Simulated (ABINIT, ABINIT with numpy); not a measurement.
# Zero-point renormalisation of the gap of AlN (scaled on purpose to 1.08 of the tabulated volume) by perturbation theory, part 2 of 2

How far do phonons shift the band edges of AlN (scaled on purpose to 1.08 of the tabulated volume), and how fast does the sum over wavevectors converge?

ABINIT 10.8.3; DFT LDA, scalar-relativistic, plane waves, PseudoDojo norm-conserving pseudopotentials.

So far. Step 6 (Self-energy, k-mesh 8×8×8, fine mesh 8×8×8): On the mass shell the zero-point shift moves by +201 meV from the mesh before. Step 7 (The electron–phonon self-energy, k-mesh 16×16×16, fine …): On the mass shell the zero-point shift moves by +71 meV from the mesh before.

## 8. Bands for the sum, k-mesh 24×24×24

Against step 4, at the same geometry, the k-mesh changes.

nscf24_14.abi reads:

```
# bands on the mesh of the sum
iscf -2
getden_filepath "gso_DEN"
tolwfr 1.0d-16
nbdbuf 4
prtwf 1

# basis, mesh and filling
ecut 42.0
ngkpt 24 24 24
nshiftk 1
shiftk 0.0 0.0 0.0
istwfk *1
occopt 1
nband 18
nstep 100
diemac 9.0
prtebands 0
prtgsr 0

# cell and atoms
acell 5.578489927 5.578489927 5.578489927
rprim 
    -0.7071067812 0.0 0.7071067812
    0.0 0.7071067812 0.7071067812
    -0.7071067812 0.7071067812 0.0
ntypat 2
znucl 13 7
natom 2
typat 1 2
xred 
    0.5 0.5 0.5
    0.0 0.0 0.0
pp_dirpath "./pseudo"
pseudos "Al.upf, N.upf"
```

The mesh is denser.

Run with:

```sh
OMP_NUM_THREADS=1 mpirun -n 4 abinit nscf24_14.abi > nscf24_14.log
```

Numbers of over 12 decimals in the logs are rounded to 6 here.

What it wrote:

```text
- input  file    -> nscf24_14.abi
- output file    -> nscf24_14.abo
- root for input  files -> nscf24_14i
- root for output files -> nscf24_14o

 Symmetries : space group Fm -3 m (#225); Bravais cF (face-center cubic)
================================================================================
 Values of the parameters that define the memory need of the present run
     intxc =       0    ionmov =       0      iscf =      -2    lmnmax =       6
     lnmax =       6     mgfft =      36  mpssoang =       3    mqgrid =    3001
[...]
[...]
                       outvars : Printing only first  50 k-points.
           xangst     -2.0873861043E+00  2.0873861043E+00  2.0873861043E+00
[...]
xcart     -3.9445880562E+00  3.9445880562E+00  3.9445880562E+00
                       0.0000000000E+00  0.0000000000E+00  0.0000000000E+00
             xred      5.0000000000E-01  5.0000000000E-01  5.0000000000E-01
                       0.0000000000E+00  0.0000000000E+00  0.0000000000E+00
            znucl       13.00000    7.00000

================================================================================
```

The job ended after 69 s (4 MPI ranks of Arm Neoverse V1, shared host; peak memory 0.11 GiB; 4.6 min of CPU time).

## 9. The electron–phonon self-energy, k-mesh 24×24×24, fine mesh 24×24×24

A denser mesh for the sum, with the potentials interpolated from the coarse one.

eph_q24.abi reads:

```
# electron-phonon self-energy
optdriver 7
eph_task 4
getddb_filepath "merged_DDB"
getdvdb_filepath "merged_DVDB"
getwfk_filepath "nscf24_14o_WFK"
getpot_filepath "gso_POT"
ddb_ngqpt 4 4 4
eph_ngqpt_fine 24 24 24
eph_stern 1
eph_intmeth 1
zcut 0.01 eV
tmesh 0.0 100.0 9
gw_qprange 0
symsigma 1
eph_frohl_ntheta 12
nfreqsp 241
freqspmax 2.4 eV
prtphdos 0
mixprec 1
boxcutmin 1.1
tolwfr 1.0d-14

# basis, mesh and filling
ecut 42.0
ngkpt 24 24 24
nshiftk 1
shiftk 0.0 0.0 0.0
istwfk *1
occopt 1
nband 14
nstep 100
diemac 9.0
prtebands 0
prtgsr 0

# cell and atoms
acell 5.578489927 5.578489927 5.578489927
rprim 
    -0.7071067812 0.0 0.7071067812
    0.0 0.7071067812 0.7071067812
    -0.7071067812 0.7071067812 0.0
ntypat 2
znucl 13 7
natom 2
typat 1 2
xred 
    0.5 0.5 0.5
    0.0 0.0 0.0
pp_dirpath "./pseudo"
pseudos "Al.upf, N.upf"
```

Run with:

```sh
OMP_NUM_THREADS=1 mpirun -n 4 abinit eph_q24.abi > eph_q24.log
```

What it wrote:

```text
- input  file    -> eph_q24.abi
- output file    -> eph_q24.abo
- root for input  files -> eph_q24i
- root for output files -> eph_q24o

 Symmetries : space group Fm -3 m (#225); Bravais cF (face-center cubic)
================================================================================
 Values of the parameters that define the memory need of the present run
     intxc =       0    ionmov =       0      iscf =       7    lmnmax =       6
     lnmax =       6     mgfft =      18  mpssoang =       3    mqgrid =    3001
[...]
tolwfr      1.00000000E-14
            tmesh      0.00000000E+00  1.00000000E+02  9.00000000E+00
            typat      1  2
           xangst     -2.0873861043E+00  2.0873861043E+00  2.0873861043E+00
[...]
xcart     -3.9445880562E+00  3.9445880562E+00  3.9445880562E+00
                       0.0000000000E+00  0.0000000000E+00  0.0000000000E+00
             xred      5.0000000000E-01  5.0000000000E-01  5.0000000000E-01
                       0.0000000000E+00  0.0000000000E+00  0.0000000000E+00
             zcut      3.67493222E-04 Hartree
            znucl       13.00000    7.00000

================================================================================
```

It took 94 s on 4 MPI ranks; peak memory 0.16 GiB; 6.2 min of CPU time.

Bands 1 to 4 are filled; E_QP and Z are left blank where the level sits near a pole and the linearised equation fails. Self energy, by row:

| T (K) | k1 | k2 | k3 | band | E_KS (eV) | E_QP (eV) | E_QP - E_KS (eV) | Re Sigma(E_KS) (eV) | Im Sigma(E_KS) (eV) | Z | Fan-Migdal (eV) | Debye-Waller (eV) |
| --- | --- | --- | --- | --- | --- | --- | --- | --- | --- | --- | --- | --- |
| 0 | 0 | 0 | 0 | 2 | 8.3 | 8.413 | 0.113 | 0.187 | -0.007 | 0.605 | -3.163 | 3.35 |
| 0 | 0 | 0 | 0 | 3 | 8.3 | 8.413 | 0.113 | 0.187 | -0.007 | 0.605 | -3.163 | 3.35 |
| 0 | 0 | 0 | 0 | 4 | 8.3 | 8.413 | 0.113 | 0.187 | -0.007 | 0.605 | -3.163 | 3.35 |
| 0 | 0 | 0 | 0 | 5 | 12.76 | 12.56 | -0.193 | -0.23 | -0.004 | 0.841 | -0.633 | 0.403 |
| 300 | 0 | 0 | 0 | 2 | 8.3 | 8.411 | 0.112 | 0.198 | -0.014 | 0.564 | -4.64 | 4.839 |
| 300 | 0 | 0 | 0 | 3 | 8.3 | 8.411 | 0.112 | 0.198 | -0.014 | 0.564 | -4.64 | 4.839 |
| 300 | 0 | 0 | 0 | 4 | 8.3 | 8.411 | 0.112 | 0.198 | -0.014 | 0.564 | -4.64 | 4.839 |
| 300 | 0 | 0 | 0 | 5 | 12.76 | 12.53 | -0.225 | -0.28 | -0.005 | 0.804 | -0.886 | 0.606 |
| 600 | 0 | 0 | 0 | 2 | 8.3 | - | - | 0.241 | -0.044 | - | -7.838 | 8.079 |
| 600 | 0 | 0 | 0 | 3 | 8.3 | - | - | 0.241 | -0.044 | - | -7.838 | 8.079 |
| 600 | 0 | 0 | 0 | 4 | 8.3 | - | - | 0.241 | -0.044 | - | -7.838 | 8.079 |
| 600 | 0 | 0 | 0 | 5 | 12.76 | 12.48 | -0.271 | -0.422 | -0.01 | 0.642 | -1.448 | 1.026 |
| 0 | 0.5 | 0.5 | 0 | 3 | 5.735 | - | - | 0.107 | -0.188 | - | -2.179 | 2.287 |
| 0 | 0.5 | 0.5 | 0 | 4 | 5.735 | - | - | 0.107 | -0.188 | - | -2.179 | 2.287 |
| 0 | 0.5 | 0.5 | 0 | 5 | 11.91 | 11.79 | -0.118 | -0.14 | -0.002 | 0.846 | -0.293 | 0.154 |
| 300 | 0.5 | 0.5 | 0 | 3 | 5.735 | - | - | 0.09 | -0.223 | - | -3.218 | 3.309 |
| 300 | 0.5 | 0.5 | 0 | 4 | 5.735 | - | - | 0.09 | -0.223 | - | -3.218 | 3.309 |
| 300 | 0.5 | 0.5 | 0 | 5 | 11.91 | 11.79 | -0.123 | -0.161 | -0.005 | 0.762 | -0.441 | 0.28 |
| 600 | 0.5 | 0.5 | 0 | 3 | 5.735 | - | - | 0.07 | -0.325 | - | -5.458 | 5.528 |
| 600 | 0.5 | 0.5 | 0 | 4 | 5.735 | - | - | 0.07 | -0.325 | - | -5.458 | 5.528 |
| 600 | 0.5 | 0.5 | 0 | 5 | 11.91 | - | - | -0.24 | -0.021 | - | -0.746 | 0.506 |

Non-adiabatic Allen-Heine-Cardona theory, fixed cell. Table of shift of the fundamental gap, on the mass shell by temperature:

| temperature (K) | shift of the fundamental gap, on the mass shell (meV) |
| --- | --- |
| 0 | -327 |
| 100 | -329 |
| 200 | -338 |
| 300 | -359 |
| 400 | -392 |
| 500 | -434 |
| 600 | -481 |
| 700 | -532 |
| 800 | -586 |

On the mass shell the zero-point shift moves by +11 meV from the mesh before.

## 10. Self-energy on 24×24×24, no Fröhlich term, k-mesh 24×24×24, fine mesh 24×24×24

eph_q24-nofrohl.abi, as its differences from eph_q24.abi of step 9:

```diff
@@ -15,3 +15,3 @@
 symsigma 1
-eph_frohl_ntheta 12
+eph_frohl_ntheta 0
 nfreqsp 241
```

Run with:

```sh
OMP_NUM_THREADS=1 mpirun -n 4 abinit eph_q24-nofrohl.abi > eph_q24-nofrohl.log
```

What it wrote:

```text
- input  file    -> eph_q24-nofrohl.abi
- output file    -> eph_q24-nofrohl.abo
- root for input  files -> eph_q24-nofrohli
- root for output files -> eph_q24-nofrohlo

 Symmetries : space group Fm -3 m (#225); Bravais cF (face-center cubic)
================================================================================
 Values of the parameters that define the memory need of the present run
     intxc =       0    ionmov =       0      iscf =       7    lmnmax =       6
     lnmax =       6     mgfft =      18  mpssoang =       3    mqgrid =    3001
[...]
tolwfr      1.00000000E-14
            tmesh      0.00000000E+00  1.00000000E+02  9.00000000E+00
            typat      1  2
           xangst     -2.0873861043E+00  2.0873861043E+00  2.0873861043E+00
[...]
xcart     -3.9445880562E+00  3.9445880562E+00  3.9445880562E+00
                       0.0000000000E+00  0.0000000000E+00  0.0000000000E+00
             xred      5.0000000000E-01  5.0000000000E-01  5.0000000000E-01
                       0.0000000000E+00  0.0000000000E+00  0.0000000000E+00
             zcut      3.67493222E-04 Hartree
            znucl       13.00000    7.00000

================================================================================
```

Run time: 92 s. Hardware: 4 MPI ranks; peak memory 0.16 GiB.

This step gave:

```
zero-point shift, linearised       : -169 meV
zero-point shift on the mass shell : -241 meV
valence shift                      : 144 meV, on the mass shell, 0 K
conduction shift                   : -97 meV, on the mass shell, 0 K
gap shift at 300 K                 : -273 meV
```

Bands 1 to 4 are filled; E_QP and Z are left blank where the level sits near a pole and the linearised equation fails. Self energy, by row:

| T (K) | k1 | k2 | k3 | band | E_KS (eV) | E_QP (eV) | E_QP - E_KS (eV) | Re Sigma(E_KS) (eV) | Im Sigma(E_KS) (eV) | Z | Fan-Migdal (eV) | Debye-Waller (eV) |
| --- | --- | --- | --- | --- | --- | --- | --- | --- | --- | --- | --- | --- |
| 0 | 0 | 0 | 0 | 2 | 8.3 | 8.387 | 0.087 | 0.144 | -0.007 | 0.605 | -3.206 | 3.35 |
| 0 | 0 | 0 | 0 | 3 | 8.3 | 8.387 | 0.087 | 0.144 | -0.007 | 0.605 | -3.206 | 3.35 |
| 0 | 0 | 0 | 0 | 4 | 8.3 | 8.387 | 0.087 | 0.144 | -0.007 | 0.605 | -3.206 | 3.35 |
| 0 | 0 | 0 | 0 | 5 | 12.76 | 12.6 | -0.157 | -0.187 | -0.004 | 0.841 | -0.59 | 0.403 |
| 300 | 0 | 0 | 0 | 2 | 8.3 | 8.387 | 0.088 | 0.155 | -0.014 | 0.564 | -4.683 | 4.839 |
| 300 | 0 | 0 | 0 | 3 | 8.3 | 8.387 | 0.088 | 0.155 | -0.014 | 0.564 | -4.683 | 4.839 |
| 300 | 0 | 0 | 0 | 4 | 8.3 | 8.387 | 0.088 | 0.155 | -0.014 | 0.564 | -4.683 | 4.839 |
| 300 | 0 | 0 | 0 | 5 | 12.76 | 12.56 | -0.191 | -0.237 | -0.005 | 0.804 | -0.843 | 0.606 |
| 600 | 0 | 0 | 0 | 2 | 8.3 | - | - | 0.198 | -0.044 | - | -7.881 | 8.079 |
| 600 | 0 | 0 | 0 | 3 | 8.3 | - | - | 0.198 | -0.044 | - | -7.881 | 8.079 |
| 600 | 0 | 0 | 0 | 4 | 8.3 | - | - | 0.198 | -0.044 | - | -7.881 | 8.079 |
| 600 | 0 | 0 | 0 | 5 | 12.76 | 12.51 | -0.243 | -0.379 | -0.01 | 0.642 | -1.405 | 1.026 |
| 0 | 0.5 | 0.5 | 0 | 3 | 5.735 | - | - | 0.065 | -0.188 | - | -2.222 | 2.287 |
| 0 | 0.5 | 0.5 | 0 | 4 | 5.735 | - | - | 0.065 | -0.188 | - | -2.222 | 2.287 |
| 0 | 0.5 | 0.5 | 0 | 5 | 11.91 | 11.83 | -0.082 | -0.097 | -0.002 | 0.846 | -0.25 | 0.154 |
| 300 | 0.5 | 0.5 | 0 | 3 | 5.735 | - | - | 0.047 | -0.223 | - | -3.261 | 3.309 |
| 300 | 0.5 | 0.5 | 0 | 4 | 5.735 | - | - | 0.047 | -0.223 | - | -3.261 | 3.309 |
| 300 | 0.5 | 0.5 | 0 | 5 | 11.91 | 11.82 | -0.09 | -0.118 | -0.005 | 0.762 | -0.398 | 0.28 |
| 600 | 0.5 | 0.5 | 0 | 3 | 5.735 | - | - | 0.027 | -0.325 | - | -5.501 | 5.528 |
| 600 | 0.5 | 0.5 | 0 | 4 | 5.735 | - | - | 0.027 | -0.325 | - | -5.501 | 5.528 |
| 600 | 0.5 | 0.5 | 0 | 5 | 11.91 | - | - | -0.197 | -0.021 | - | -0.703 | 0.506 |

Non-adiabatic Allen-Heine-Cardona theory, fixed cell. Shift of the fundamental gap, on the mass shell against temperature:

| temperature (K) | shift of the fundamental gap, on the mass shell (meV) |
| --- | --- |
| 0 | -241 |
| 100 | -244 |
| 200 | -252 |
| 300 | -273 |
| 400 | -307 |
| 500 | -348 |
| 600 | -395 |
| 700 | -447 |
| 800 | -500 |

This run: without the analytic Froehlich term at the zone centre.

The two runs compared:

| quantity | this run | reference run on the same mesh | difference |
| --- | --- | --- | --- |
| zero-point shift on the mass shell (meV) | -241 | -327 | 86 |
| valence shift (meV, on the mass shell, 0 K) | 144 | 187 | -43 |
| conduction shift (meV, on the mass shell, 0 K) | -97 | -140 | 43 |
| gap shift at 300 K (meV) | -273 | -359 | 86 |

The two runs differ clearly in the conduction shift: -97 meV, on the mass shell, 0 K against -140 meV, on the mass shell, 0 K.

## 11. Convergence with the mesh

This step: DFT LDA, scalar-relativistic, plane waves, PseudoDojo norm-conserving pseudopotentials (ABINIT with numpy post-processing).

Hardware: a CPU of Arm Neoverse V1, shared host.

Fundamental gap on each mesh; potentials interpolated from the coarse mesh. Series, by row:

| mesh of the sum | Kohn-Sham gap (eV) | zero-point shift, linearised quasiparticle equation (meV) | zero-point shift on the mass shell (meV) | the same without the Froehlich term at the zone centre (meV) | shift at 300 K on the mass shell (meV) | CPU time with the phonons (s) |
| --- | --- | --- | --- | --- | --- | --- |
| 4x4x4 | 3.608 | -568 | -610 | -93 | -623 | 2846 |
| 8x8x8 | 3.608 | -354 | -409 | -152 | -435 | 2878 |
| 16x16x16 | 3.608 | -259 | -338 | -210 | -368 | 3051 |
| 24x24x24 | 3.608 | -231 | -327 | -241 | -359 | 3466 |

## 12. What came out

* Kohn–Sham gap: 3.61 eV
* zero-point shift of the gap, 4×4×4 wavevectors: -610 meV on the mass shell, -568 meV linearised
* zero-point shift of the gap, 8×8×8 wavevectors: -409 meV on the mass shell, -354 meV linearised
* zero-point shift of the gap, 16×16×16 wavevectors: -338 meV on the mass shell, -259 meV linearised
* zero-point shift of the gap, 24×24×24 wavevectors: -327 meV on the mass shell, -231 meV linearised
* shift at 300 K, densest mesh: -359 meV

Zero-point motion shifts the gap of AlN (scaled on purpose to 1.08 of the tabulated volume) by -327 meV on the densest mesh, 9 % of the Kohn–Sham gap, and heating to 300 K adds -32 meV. The cell is of space group Fm-3m, at a pressure of -27 GPa at this level. On the densest mesh the valence top moves by +187 meV and the conduction bottom by -140 meV at 0 K. The last refinement of the mesh changed the shift by +11 meV, which is small against the shift. A quasiparticle weight far from one shows that the linearised equation is unreliable here; the on-shell value is the steadier one. The Fröhlich pole makes the plain sum converge as a + b/N at large N. The last two meshes, N = 16 and 24, extrapolate to a = -303 meV, against -327 meV with the analytic term on the densest mesh; coarser meshes do not yet follow the law. Without the analytic Fröhlich term at the zone centre the densest mesh gives -241 meV against -327 meV with it. The difference is the size of the analytic term on this mesh. Thermal expansion and anharmonic terms are left out, and cutoffs and meshes are modest. On the mass shell means the self-energy taken at the Kohn–Sham level; linearised means that value times the weight Z.

[Launcher and loader lines and one remark on files are left out of these logs.]

[Logs are printed without paths, hosts, clocks, repeated set-up lines and the standing remarks that a program may print on its own settings, such as how far it seeks lower states.]

[Hosts, paths, dates, database ids (printed as entryN), source tags and the programs' standing remarks are cut or masked in the printed files.]
